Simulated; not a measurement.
# Calculated records

Some values are withheld and marked by numbers in brackets.

```cif
data_crcuo2
_symmetry_space_group_name_H-M 'R-3m:H'
_symmetry_Int_Tables_number 166
_cell_length_a 2.9905
_cell_length_b 2.9905
_cell_length_c 17.0302
_cell_angle_alpha 90.000
_cell_angle_beta 90.000
_cell_angle_gamma 120.000
_cell_volume 131.90
loop_
_atom_site_label
_atom_site_type_symbol
_atom_site_symmetry_multiplicity
_atom_site_Wyckoff_symbol
_atom_site_fract_x
_atom_site_fract_y
_atom_site_fract_z
_atom_site_occupancy
Cr1 Cr 3 b 0.66667 0.33333 0.83333 1
Cu1 Cu 3 a 0.00000 0.00000 0.00000 1
O1 O 6 c 0.33333 0.66667 0.77515 1
_calc_subject 'Lattice dynamics of CrCuO2 (R-3m)'
_calc_method 'DFT PBEsol+U, scalar-relativistic, plane waves, PAW'
_calc_program 'unnamed code'
_calc_settings_of_one_run 'cutoff 420 eV, 9×9×9 k-mesh, Gaussian occupations, smearing width 0.02 eV, collinear spin, U eff Cr: 3.7, Cu: 4.0 eV, Hubbard terms Cr d U_eff 3.7 eV; Cu d U_eff 4 eV, starting moments 2.74 0 0 0 μB'
_calc_cost '3 runs, 11 min in all on 4 threads of Arm Neoverse N1, shared host (the runs of this entry)'
_calc_notes 'The program’s warnings: eigensolver not converged. The ferromagnetic order comes from parallel starting moments and need not be the ground state. A phonon run warned that its eigensolver left some bands unconverged in a pass. These are harmonic frequencies at zero temperature: anharmonic shifts, linewidths and thermal expansion are left out.'
_calc_space_group_after_relaxation_within_0p01_a 'R-3m'
_calc_volume_per_atom '11.0 Å³'
_calc_gap_on_the_k_mesh '1.94 eV'
_calc_highest_optical_mode_at_the_zone_centre_no_lo_to_term '[1]'
_calc_top_of_the_zone_centre_spectrum_with_the_field '746 cm⁻¹'
_calc_lowest_optical_zone_centre_mode '133 cm⁻¹'
_calc_mean_high_frequency_dielectric_constant '6.53'
_calc_mean_static_dielectric_constant '9.20'
_calc_largest_born_charge_third_of_the_trace '3.07 e'
_calc_imaginary_modes_at_gamma_the_only_wavevector_solved 'none'
_calc_net_magnetic_moment_of_the_cell_as_run '3.00 μB'
```

Q: Give the missing entries.

[1] highest optical mode at the zone centre (no LO-TO term) (CrCuO2 (R-3m)): 685 cm⁻¹. Without the field, the optical modes at Γ span 133 to 685 cm⁻¹.

[Logs are printed without paths, hosts, clocks, repeated set-up lines and the standing remarks that a program may print on its own settings, such as how far it seeks lower states.]

[Hosts, paths, dates, database ids (printed as entryN), source tags and the programs' standing remarks are cut or masked in the printed files.]
